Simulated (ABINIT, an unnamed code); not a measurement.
# Excitons of AlBiO3 (R3c): kernels and approximations, part 2 of 2

Aim: the absorption spectrum of AlBiO3 (R3c) with electron-hole interaction, and what each part of the kernel does.

ABINIT 10.8.3 and the unnamed code; LDA and many-body steps on it, plane waves. Known limits of the many-body steps: not at the basis limit; no spin-orbit coupling; coarse k mesh; bindings not settled in the k mesh.

So far. Step 5 (Excitons): The lowest state lies at 3.511 eV, 0.467 eV under the direct gap. Step 6 (Triplet (no exchange term)): The lowest triplet lies at 3.457 eV; without spin-orbit coupling triplets are dark, so no spectrum is read.

**7. Beyond Tamm-Dancoff**

Level of this step: Bethe-Salpeter equation on LDA with a scissors shift, plane waves, norm-conserving pseudopotentials (ABINIT).

Contents of run.abi:

```
acell 3*1.0 Angstrom
rprim 
  2.707567034593 1.563214556293 4.476274562592
  -2.707567034593 1.563214556293 4.476274562592
  0.000000000000 -3.126429112520 4.476274562616
ntypat 3
znucl 13 83 8
natom 10
typat 1 1 2 2 3 3 3 3 3 3
xred 
  0.278610000000 0.278610000000 0.278610000000
  0.778610000000 0.778610000000 0.778610000000
  0.005585000000 0.005585000000 0.005585000000
  0.505585000000 0.505585000000 0.505585000000
  0.549875000000 0.084381000000 0.985051000000
  0.049875000000 0.485051000000 0.584381000000
  0.985051000000 0.549875000000 0.084381000000
  0.485051000000 0.584381000000 0.049875000000
  0.584381000000 0.049875000000 0.485051000000
  0.084381000000 0.985051000000 0.549875000000
pp_dirpath "pseudos"
pseudos "Al.upf, Bi.upf, O.upf"
ecut 42
ngkpt 2 2 2
nshiftk 1
shiftk 0 0 0
kptopt 1
chksymbreak 0
istwfk *1
occopt 1
irdwfk 1
optdriver 99
bs_calctype 1
mbpt_sciss 0.999 eV
bs_loband 33
nband 50
bs_exchange_term 1
bs_coulomb_term 11
bs_coupling 1
bs_algorithm 1
bs_freq_mesh 0 8 0.05 eV
zcut 0.15 eV
ecuteps 3.6
ecutwfn 21
inclvkb 2
irdscr 1
indata_prefix "in"
outdata_prefix "out"
tmpdata_prefix "tmp"
```

The run is started by

```sh
OMP_NUM_THREADS=1 mpirun -n 4 abinit run.abi > log
```

Numbers of over 12 decimals in the logs are rounded to 6 here.

Output:

```text
.Version 10.8.3 of ABINIT. v10.8.2 released Aug 2026.

 Symmetries : space group R3 c (#161); Bravais hR (rhombohedral)
[... echo of the input left out ...]
== DATASET  1 ==================================================================
-   mpi_nproc: 4, omp_nthreads: 1 (-1 if OMP is not activated)

--- !DatasetInfo
iteration_state: {dtset: 1, }
dimensions: {natom: 10, nkpt: 4, mband: 50, nsppol: 1, nspinor: 1, nspden: 1, mpw: 3540, }
cutoff_energies: {ecut:  21.0, pawecutdg:  -1.0, }
electrons: {nelect:   8.80000000E+01, charge:   0.00000000E+00, occopt:   1.00000000E+00, tsmear:   1.00000000E-02, }

 Exciton: Calculation of dielectric properties by solving the Bethe-Salpeter equation
 in frequency domain and reciprocal space on a transitions basis set.
 Based on a program developed by L. Reining, V. Olevano, F. Sottile,
 S. Albrecht, and G. Onida. Incorporated in ABINIT by M. Giantomassi.

.Using double precision arithmetic ; gwpc =  8

[... cell and pseudopotentials left out ...]
--------------------------------------------------------------------------------

 ==== K-mesh for the wavefunctions ====
 Number of points in the irreducible wedge :     4
[... list of points left out ...]
 Together with  6 symmetry operations and time-reversal symmetry
 yields     8 points in the full Brillouin Zone.

 ==== Q-mesh for the screening function ====
 Number of points in the irreducible wedge :     4
[... list of points left out ...]
 Together with  6 symmetry operations and time-reversal symmetry
 yields     8 points in the full Brillouin Zone.

 vcoul_init : cutoff-mode = AUXILIARY_FUNCTION
 q-points for optical limit:   1
     1)      0.000010    0.000020    0.000030
 setmesh: FFT mesh size selected  =    30x   30x   30
          total number of points  =        27000

[...]
q = (  1.331591  0.000000  0.000000) [r.l.u.]
 q = (  0.000000  1.331591  0.000000) [r.l.u.]
 q = (  0.000000  0.000000  1.331591) [r.l.u.]
 q = (  0.814326 -0.814326  0.000000) [r.l.u.]
 q = (  0.470151  0.470151 -0.940302) [r.l.u.]
 q = (  1.346281  1.346281  1.346281) [r.l.u.]
 Number of electrons calculated from density =   87.9473; Expected =   88.0000
 average of density, n =  0.114646
 r_s =    1.2770
 omega_plasma =   32.6615 [eV]

. Writing resonant excitonic Hamiltonian on file out_BSR; file size=   0.00 [Gb].
. Writing coupling excitonic Hamiltonian on file out_BSC; file size=   0.00 [Gb].
. Direct diagonalization of the full excitonic Hamiltonian, Matrix size= 1152
. Using LAPACK sequential version to solve FHv = ev with H positive definite.
 First excitonic eigenvalue:    3.51 [eV].
 Last  excitonic eigenvalue:   11.83 [eV].

 GW  direct gap       3.98  0.00 [eV]
 EXC direct gap       3.51  0.00 [eV]
 EXC binding energy   0.47  0.00 [eV]

 Excitonic eigenvalues up to the GW energy gap [eV]
577 (  3.51  0.00)
578 (  3.51  0.00)
579 (  3.52  0.00)

 Macroscopic dielectric function:
 omega [eV] <KS_RPA_nlf>  <GW_RPA_nlf>  <BSE>
   0.0000   6.7439   0.0000   5.7110   0.0000   6.2606   0.0000
   0.0500   6.7447   0.0046   5.7114   0.0024   6.2612   0.0037
   0.1000   6.7470   0.0092   5.7126   0.0047   6.2630   0.0074
[...]
0.4000   6.7933   0.0377   5.7362   0.0191   6.3004   0.0303
   0.4500   6.8066   0.0426   5.7430   0.0216   6.3111   0.0342

 Writing KS-RPA macroscopic dielectric function without local fields to file: out_RPA_NLF_MDF
 Writing GW-RPA macroscopic dielectric function without local fields to file: out_GW_NLF_MDF
 Writing EXC Macroscopic dielectric function to file: out_EXC_MDF

== END DATASET(S) ==============================================================
================================================================================

 -outvars: echo values of variables after computation  --------
           etotal      0.0000000000E+00
            nband          50
             nkpt           4
          spgroup         161
 [... the other variables as echoed above ...]

 Calculation completed.
```

This step gave:

- direct gap of the transition levels: 3.978 eV
- transitions in the window: 576
- lowest state: 3.51 eV
- binding of the lowest state below the direct gap: 0.4680 eV
- Coulomb term of one mesh cell: 0.5533 eV

The binding is 0.85 times the screened Coulomb term of one mesh cell (0.55 eV), so it is not shown settled.

The lowest state lies at 3.510 eV, 0.468 eV under the direct gap.

**8. Dielectric constant by perturbation theory**

This step: unnamed code; DFT, LDA, linear response to an electric field, plane waves, PAW.

The response to a uniform field gives ε∞, a yardstick for the screening that GW builds on its mesh.

Contents of input.yaml:

```yaml
crystal:
  lattice:
    - [2.7075670346, 1.5632145563, 4.4762745626]
    - [-2.7075670346, 1.5632145563, 4.4762745626]
    - [0.0, -3.1264291125, 4.4762745626]
  atoms:
    - { symbol: Al, position: [0.27861, 0.27861, 0.27861] }
    - { symbol: Al, position: [0.77861, 0.77861, 0.77861] }
    - { symbol: Bi, position: [0.005585, 0.005585, 0.005585] }
    - { symbol: Bi, position: [0.505585, 0.505585, 0.505585] }
    - { symbol: O, position: [0.549875, 0.084381, 0.985051] }
    - { symbol: O, position: [0.049875, 0.485051, 0.584381] }
    - { symbol: O, position: [0.985051, 0.549875, 0.084381] }
    - { symbol: O, position: [0.485051, 0.584381, 0.049875] }
    - { symbol: O, position: [0.584381, 0.049875, 0.485051] }
    - { symbol: O, position: [0.084381, 0.985051, 0.549875] }
kpoints:
  mp_grid: { grid: [6, 6, 6] }
hamiltonian:
  xc: lda
scf:
  occupations: { method: fixed }
dielectric: {}
```

The run is started by

```sh
dft run input.yaml --threads 4 --pin off --max-ram 7372MiB --backend cpu --events-out ev --progress --plain --runs-dir out
```

Output:

```text
Engine: dft, aarch64-unknown-linux-gnu
Pseudopotentials: kind: paw
Pseudopotential: Al, paw, valence charge 3, recommended cutoff 420 eV (normal), Al.paw
Pseudopotential: Bi, paw, valence charge 15, recommended cutoff 420 eV (normal), Bi.paw
Pseudopotential: O, paw, valence charge 6, recommended cutoff 420 eV (normal), O.paw
Functional definition: SPW92
  exchange = slater_x
  correlation = pw_c
[...]
site 6:
[...]
site 7:
[...]
site 8:
[...]
0.38944    0.31153   -2.54707
    site 9:
        -2.80059   -0.24737    0.46140
        -0.04634   -2.65408    0.28167
         0.46452    0.18150   -2.54707
  Z* charge neutrality: 1.152e-2 e pre-enforcement
  solved inside a basis spanned on kpoints, on 6×6×6 k-points, its susceptibility summed on 10×10×10: ε∞ is read to err by 2.3e-2, Z* by 2.3e-2 e (field_mesh: kpoints solves on kpoints); Z* is corrected for what the basis lacks
[key lines of the parts left out:]
SCF converged after 8 iterations
Free energy (F): -28535.778424 eV
Fermi energy:    10.095743 eV
```

Run time: 89 s. Hardware: 4 threads; peak memory 1.7 GiB; 5.7 min of CPU time.

The field response gives a mean ε∞ of 6.16, which the model screening below takes as its input.

**9. Model screening**

This step: ABINIT 10.8.3; Bethe-Salpeter equation on LDA with a scissors shift, plane waves, norm-conserving pseudopotentials.

Changes to run.abi since step 7:

```diff
@@ -34,9 +34,9 @@
 mbpt_sciss 0.999 eV
-bs_loband 33
-nband 50
+bs_loband 28
+nband 51
 bs_exchange_term 1
-bs_coulomb_term 11
-bs_coupling 1
-bs_algorithm 1
-bs_freq_mesh 0 8 0.05 eV
+bs_coulomb_term 21
+bs_coupling 0
+bs_algorithm 2
+bs_freq_mesh 0 10 0.1 eV
 zcut 0.15 eV
@@ -45,3 +45,6 @@
 inclvkb 2
-irdscr 1
+mdf_epsinf 6.15
+irdden 1
+bs_haydock_niter 300
+bs_haydock_tol -0.02 0
 indata_prefix "in"
```

The run is started by

```sh
OMP_NUM_THREADS=1 mpirun -n 4 abinit run.abi > log
```

Output:

```text
.Version 10.8.3 of ABINIT. v10.8.2 released Aug 2026.

 Symmetries : space group R3 c (#161); Bravais hR (rhombohedral)
[... echo of the input left out ...]
== DATASET  1 ==================================================================
-   mpi_nproc: 4, omp_nthreads: 1 (-1 if OMP is not activated)

--- !DatasetInfo
iteration_state: {dtset: 1, }
dimensions: {natom: 10, nkpt: 4, mband: 51, nsppol: 1, nspinor: 1, nspden: 1, mpw: 3540, }
cutoff_energies: {ecut:  21.0, pawecutdg:  -1.0, }
[...]
0.1000   7.0651   0.0093   6.0003   0.0048   6.7810   0.0080
   0.2000   7.0744   0.0187   6.0051   0.0096   6.7889   0.0160
[...]
0.8000   7.2687   0.0817   6.1034   0.0404   6.9537   0.0687
   0.9000   7.3268   0.0943   6.1322   0.0461   7.0026   0.0789

== END DATASET(S) ==============================================================
================================================================================

 -outvars: echo values of variables after computation  --------
           etotal      0.0000000000E+00
            nband          51
             nkpt           4
          spgroup         161
 [... the other variables as echoed above ...]

 Calculation completed.
```

This step gave:

* direct gap of the transition levels: 3.978 eV
* transitions in the window: 952
* Coulomb term of one mesh cell: 0.6858 eV

**10. Empty states on the mesh, 4×4×4 mesh, 68 bands**

This step: DFT, LDA, plane waves, norm-conserving pseudopotentials.

Changes to run.abi since step 9:

```diff
@@ -23,28 +23,15 @@
 ecut 42
-ngkpt 2 2 2
+ngkpt 4 4 4
 nshiftk 1
-shiftk 0 0 0
-kptopt 1
+shiftk 0.11 0.21 0.31
+kptopt 3
 chksymbreak 0
+iscf -2
+irdden 1
 istwfk *1
-occopt 1
-irdwfk 1
-optdriver 99
-bs_calctype 1
-mbpt_sciss 0.999 eV
-bs_loband 28
-nband 51
-bs_exchange_term 1
-bs_coulomb_term 21
-bs_coupling 0
-bs_algorithm 2
-bs_freq_mesh 0 10 0.1 eV
-zcut 0.15 eV
-ecuteps 3.6
-ecutwfn 21
-inclvkb 2
-mdf_epsinf 6.15
-irdden 1
-bs_haydock_niter 300
-bs_haydock_tol -0.02 0
+nband 68
+nbdbuf 6
+tolwfr 1e-09
+nstep 60
+prtvol 0
 indata_prefix "in"
```

Output:

```text
.Version 10.8.3 of ABINIT. v10.8.2 released Aug 2026.

 Symmetries : space group R3 c (#161); Bravais hR (rhombohedral)
[... echo of the input left out ...]
== DATASET  1 ==================================================================
-   mpi_nproc: 4, omp_nthreads: 1 (-1 if OMP is not activated)

--- !DatasetInfo
iteration_state: {dtset: 1, }
dimensions: {natom: 10, nkpt: 64, mband: 68, nsppol: 1, nspinor: 1, nspden: 1, mpw: 9995, }
cutoff_energies: {ecut:  42.0, pawecutdg:  -1.0, }
[...]
0.52544    0.52750    0.52946    0.62579    0.63097    0.63129    0.67432    0.67652
   0.70803    0.72407    0.72445    0.75763    0.82677    0.85224    0.85510    0.87394
   0.90081    0.90534    0.91265    0.91675
 prteigrs : prtvol=0 or 1, do not print more k-points.

== END DATASET(S) ==============================================================
================================================================================

 -outvars: echo values of variables after computation  --------
            nband          68
             nkpt          64
          spgroup         161
 [... the other variables as echoed above ...]

 Calculation completed.
```

This step gave:

| Property | Result |
| --- | --- |
| gap | 2.876 eV |
| k of the valence top | -0.4725, -0.4475, -0.1725 |
| k of the conduction bottom | -0.4725, -0.4475, 0.0775 |
| least direct gap | 3.038 eV |
| k points computed | 64 |
| lowest point of the top converged band, above the valence top | 13.28 eV |

On this mesh the gap is 2.876 eV.

**11. Denser, shifted k mesh (4×4×4)**

This step: Bethe-Salpeter equation on LDA with a scissors shift, plane waves, norm-conserving pseudopotentials.

Changes to run.abi since step 10:

```diff
@@ -28,10 +28,23 @@
 chksymbreak 0
-iscf -2
+istwfk *1
+occopt 1
+irdwfk 1
+optdriver 99
+bs_calctype 1
+mbpt_sciss 0.999 eV
+bs_loband 30
+nband 51
+bs_exchange_term 1
+bs_coulomb_term 21
+bs_coupling 0
+bs_algorithm 2
+bs_freq_mesh 0 10 0.1 eV
+zcut 0.15 eV
+ecuteps 3
+ecutwfn 21
+inclvkb 2
+mdf_epsinf 6.15
 irdden 1
-istwfk *1
-nband 68
-nbdbuf 6
-tolwfr 1e-09
-nstep 60
-prtvol 0
+bs_haydock_niter 300
+bs_haydock_tol -0.02 0
 indata_prefix "in"
```

Output:

```text
.Version 10.8.3 of ABINIT. v10.8.2 released Aug 2026.

 Symmetries : space group R3 c (#161); Bravais hR (rhombohedral)
[... echo of the input left out ...]
== DATASET  1 ==================================================================
-   mpi_nproc: 4, omp_nthreads: 1 (-1 if OMP is not activated)

--- !DatasetInfo
iteration_state: {dtset: 1, }
dimensions: {natom: 10, nkpt: 64, mband: 51, nsppol: 1, nspinor: 1, nspden: 1, mpw: 3545, }
cutoff_energies: {ecut:  21.0, pawecutdg:  -1.0, }
[...]
0.1000   5.2821   0.0050   4.6042   0.0028   5.1120   0.0044
   0.2000   5.2871   0.0100   4.6070   0.0056   5.1164   0.0088
[...]
0.8000   5.3895   0.0424   4.6640   0.0233   5.2058   0.0369
   0.9000   5.4196   0.0486   4.6805   0.0265   5.2320   0.0421

== END DATASET(S) ==============================================================
================================================================================

 -outvars: echo values of variables after computation  --------
           etotal      0.0000000000E+00
            nband          51
             nkpt          64
          spgroup         161
 [... the other variables as echoed above ...]

 Calculation completed.
```

This step gave:

```
direct gap of the transition levels : 4.037 eV
transitions in the window           : 6720
Coulomb term of one mesh cell       : 0.3429 eV
```

Mean over the three Cartesian directions of q; broadening 0.15 eV; transition window only. Limits: finite bands, cutoff and mesh; no spin-orbit coupling; exciton not shown settled in the k mesh. ε₂ against photon energy; read off at these points:

| photon energy (eV) | BSE | no electron-hole interaction | Kohn-Sham, no shift |
| --- | --- | --- | --- |
| 0.000 | 0 | 0 | 0 |
| 0.250 | 0.0108 | 0.00692 | 0.0123 |
| 0.500 | 0.0220 | 0.0140 | 0.0250 |
| 0.750 | 0.0339 | 0.0214 | 0.0388 |
| 1.000 | 0.0469 | 0.0293 | 0.0541 |
| 1.250 | 0.0617 | 0.0380 | 0.0720 |
| 1.500 | 0.0790 | 0.0477 | 0.0934 |
| 1.750 | 0.100 | 0.0589 | 0.121 |
| 2.000 | 0.126 | 0.0721 | 0.158 |
| 2.250 | 0.161 | 0.0881 | 0.213 |
| 2.500 | 0.208 | 0.108 | 0.304 |
| 2.750 | 0.280 | 0.134 | 0.528 |
| 3.000 | 0.396 | 0.170 | 1.33 |
| 3.250 | 0.642 | 0.224 | 1.41 |
| 3.500 | 1.38 | 0.315 | 2.75 |
| 3.750 | 3.10 | 0.538 | 4.58 |
| 4.000 | 3.70 | 1.34 | 5.72 |
| 4.250 | 7.76 | 1.42 | 6.57 |
| 4.500 | 8.27 | 2.77 | 6.84 |
| 4.750 | 9.71 | 4.59 | 7.82 |
| 5.000 | 9.66 | 5.73 | 8.05 |
| 5.200 | 10.7 | 6.77 | 8.42 |
| 5.250 | 10.5 | 6.57 | 8.73 |
| 5.500 | 9.14 | 6.85 | 10.2 |
| 5.750 | 8.75 | 7.82 | 9.62 |
| 6.000 | 8.77 | 8.06 | 8.69 |
| 6.250 | 7.24 | 8.74 | 7.69 |
| 6.500 | 5.91 | 10.2 | 7.04 |
| 6.750 | 5.13 | 9.62 | 6.65 |
| 7.000 | 4.75 | 8.69 | 6.33 |
| 7.250 | 4.29 | 7.69 | 5.52 |
| 7.500 | 4.00 | 7.04 | 4.39 |
| 7.750 | 3.51 | 6.65 | 3.58 |
| 8.000 | 2.87 | 6.33 | 2.76 |
| 8.250 | 2.46 | 5.52 | 2.52 |
| 8.500 | 2.05 | 4.39 | 2.21 |
| 8.750 | 2.00 | 3.58 | 1.96 |
| 9.000 | 1.90 | 2.76 | 1.65 |
| 9.250 | 1.78 | 2.52 | 1.51 |
| 9.500 | 1.56 | 2.21 | 1.39 |
| 9.750 | 1.36 | 1.96 | 1.28 |
| 10.000 | 1.31 | 1.65 | 1.11 |

**12. The runs together**

| run | mesh | transitions | broadening (eV) | direct gap (eV) | lowest state (eV) | binding (eV) | mesh cell's term (eV) | tallest peak (eV) | height |
| --- | --- | --- | --- | --- | --- | --- | --- | --- | --- |
| excitons | 2×2×2 | 952 | 0.15 | 3.978 | 3.511 | 0.467 | 0.553 | 4.60 | 19.8 |
| triplet (no exchange term) | 2×2×2 | 576 | 0.15 | 3.978 | 3.457 | 0.521 | 0.553 | - | - |
| beyond Tamm-Dancoff | 2×2×2 | 576 | 0.15 | 3.978 | 3.510 | 0.468 | 0.553 | 4.55 | 19.4 |
| model screening | 2×2×2 | 952 | 0.15 | 3.978 | - | - | 0.686 | 4.50 | 18.8 |
| denser, shifted k mesh (4×4×4) | 4×4×4 | 6720 | 0.15 | 4.037 | - | - | 0.343 | 5.20 | 10.7 |

**13. Summary of results**

- excitons: lowest state 3.511 eV (not settled in the k mesh)
- triplet (no exchange term): lowest state 3.457 eV (not settled in the k mesh)
- beyond Tamm-Dancoff: lowest state 3.510 eV (not settled in the k mesh)
- model screening: tallest peak 4.5 eV
- denser, shifted k mesh (4×4×4): tallest peak 5.2 eV

In words: On the 2×2×2 mesh the lowest exciton lies at 3.511 eV, 0.467 eV below the direct gap; one cell of the mesh carries a screened Coulomb term of 0.55 eV by a cubic estimate, rough for this lattice, so this binding is not shown settled. Triplet (no exchange term), against «excitons (2×2×2)»: the lowest state moves by −0.054 eV (keys changed: bs_loband, nband, bs_exchange_term and bs_freq_mesh). Triplets are dark. Beyond Tamm-Dancoff, against «excitons (2×2×2)»: the lowest state stays within 0.01 eV (keys changed: bs_loband, nband, bs_coupling and bs_freq_mesh). Model screening, against «excitons (2×2×2)»: the tallest peak goes from 4.60 eV to 4.50 eV (keys changed: bs_coulomb_term, bs_algorithm, irdscr, mdf_epsinf, irdden, bs_haydock_niter and bs_haydock_tol). Denser, shifted k mesh (4×4×4), against «model screening (2×2×2)»: the tallest peak goes from 4.50 eV to 5.20 eV (keys changed: ngkpt, shiftk, kptopt, bs_loband, ecuteps and the band window). For «beyond Tamm-Dancoff» the program prints the energy to 0.01 eV alone, so further digits and smaller shifts mean nothing. A rigid shift treats all transitions alike. In the G0W0 table the openings from the upper filled bands to the empty bands at the same k run from +1.00 to +1.63 eV (median +1.63), where the shift is +1.00 eV, so peaks stand off by such differences. Lines within a few meV of each other can be one level split by numerical noise, or distinct levels. Screening is static and electronic alone, and only transitions inside the band window count. The 2×2×2 mesh is coarse for this cell, which bears on the long-range parts of exchange and screening. Where an edge is built on 6p states of lead, bismuth or thallium, scalar-relativistic gaps usually stand too wide, by a few tenths to over one eV. The many-body steps are scalar-relativistic: spin-orbit coupling is not in them.

[Paths, hosts, dates, memory and timing lines, banners, echoed tables and standing remarks are left out of the program output.]

[Logs are printed without paths, hosts, clocks, repeated set-up lines and the standing remarks that a program may print on its own settings, such as how far it seeks lower states.]

[Runs of the session that timed out or met a known fault of the program may be left out.]

[Hosts, paths, dates, database ids (printed as entryN), source tags and the programs' standing remarks are cut or masked in the printed files.]

[G0W0 gaps are taken among the corrected bands and points alone; a level outside them can change the order at an edge.]

[Where the unnamed code stands beside ABINIT at settings called matched, ABINIT's density can come from a denser mesh and the files from another edition; pairs whose starting gaps differed by over 0.03 eV were left out, so agreement reads better than it is.]
